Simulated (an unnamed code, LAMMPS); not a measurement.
## Glassy 67P2O5-20BaO-13Al2O3 (mol %) (86 atoms): a reference run and its variants

Density of this cell: 2.77 g/cm³. The cell holds 86 atoms: 20 P, 3 Ba, 4 Al and 59 O. Cell: a = 10.771 Å, b = 10.771 Å, c = 10.771 Å, α = 90.0°, β = 90.0°, γ = 90.0°. 86 atoms (20 P, 3 Ba, 4 Al, 59 O) placed at random at 2.81 g/cm³, melted at 4000 K for 10 ps at fixed volume with the Morse and Coulomb pair potential with partial charges (Pedone, Malavasi, Menziani, Cormack and Segre, J. Phys. Chem. B 110, 11780 (2006)). Quenched from 4000 K to 300 K at 20 K/ps and fixed volume, held 10 ps at zero pressure, then minimised at fixed cell.

Geometry: as built.

Reference run: Kohn-Sham DFT, PBE, PAW (set soft_2), plane waves (unnamed code), cutoff 420 eV, Γ point, fixed occupations.

```
r.m.s. force component                           : 1.211 eV/Å
pressure                                         : 2.968 GPa
gap (highest filled to lowest empty level) : 2.63 eV
SCF cycles                                       : 10
time                                             : 24 s on 4 threads of Arm Neoverse V1, shared host
```

Variants, in no order:
A. cutoff 300 eV
B. basis.ecutwfc = "18.4 Ry"
C. norm-conserving potentials (1240 eV)
D. k-mesh 2×2×2

**Question.** Rank the variants by how far their forces lie from the reference's, least first.

D, C, A, B.

```
                                variant  Δ force, r.m.s. (meV/Å)  share of r.m.s. force (%)
                        D. k-mesh 2×2×2                     3.33                      0.275
C. norm-conserving potentials (1240 eV)                     11.4                      0.940
                       A. cutoff 300 eV                     58.1                       4.79
           B. basis.ecutwfc = "18.4 Ry"                      270                       22.3
```

[Logs are printed without paths, hosts, clocks, repeated set-up lines and the standing remarks that a program may print on its own settings, such as how far it seeks lower states.]

[Hosts, paths, dates, database ids (printed as entryN), source tags and the programs' standing remarks are cut or masked in the printed files.]
